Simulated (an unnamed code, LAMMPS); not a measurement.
**What do other settings change for amorphous 43Bi2O3-57BaO (mol %) (99 atoms)?**

Density of this cell: 8.86 g/cm³. The cell holds 99 atoms: 26 Bi, 17 Ba and 56 O. Its edges and angles: a = 11.754 Å, b = 11.754 Å, c = 11.754 Å, α = 90.0°, β = 90.0°, γ = 90.0°. 99 atoms (26 Gd, 17 Ba, 56 O) placed at random at 7.94 g/cm³, melted at 5000 K for 10 ps at fixed volume with the Morse and Coulomb pair potential with partial charges (Pedone, Malavasi, Menziani, Cormack and Segre, J. Phys. Chem. B 110, 11780 (2006)). Quenched from 5000 K to 300 K at 50 K/ps and fixed volume, held 5 ps, then minimised at fixed cell. Then Gd was replaced by Bi and the cell scaled by 1.02 (the potential has no terms for the new elements, so the cell is a start for a DFT relaxation).

Geometry: as in the input.

Reference run: Kohn-Sham DFT, PBE, PAW (set soft_2), plane waves (unnamed code), cutoff 420 eV, Γ point, gaussian smearing of 0.05 eV.

- r.m.s. force component: 0.6279 eV/Å
- pressure: 11.87 GPa
- gap (highest filled to lowest empty level): 1.273 eV
- SCF cycles: 8
- time: 30 s on 4 threads of Intel Xeon Platinum 8488C (Sapphire Rapids), shared host

Variants, in no order:
A. support functions medium
B. dispersion D4
C. cutoff 500 eV
D. functional PBEsol

**Question.** Rank the variants by how far their forces lie from the reference's, least first.

C, A, B, D.

| variant | Δ force, r.m.s. (meV/Å) | share of r.m.s. force (%) |
| --- | --- | --- |
| C. cutoff 500 eV | 0.802 | 0.128 |
| A. support functions medium | 1.53 | 0.243 |
| B. dispersion D4 | 12.4 | 1.98 |
| D. functional PBEsol | 50.0 | 7.96 |

[Hosts, paths, dates, database ids (printed as entryN), source tags and the programs' standing remarks are cut or masked in the printed files.]
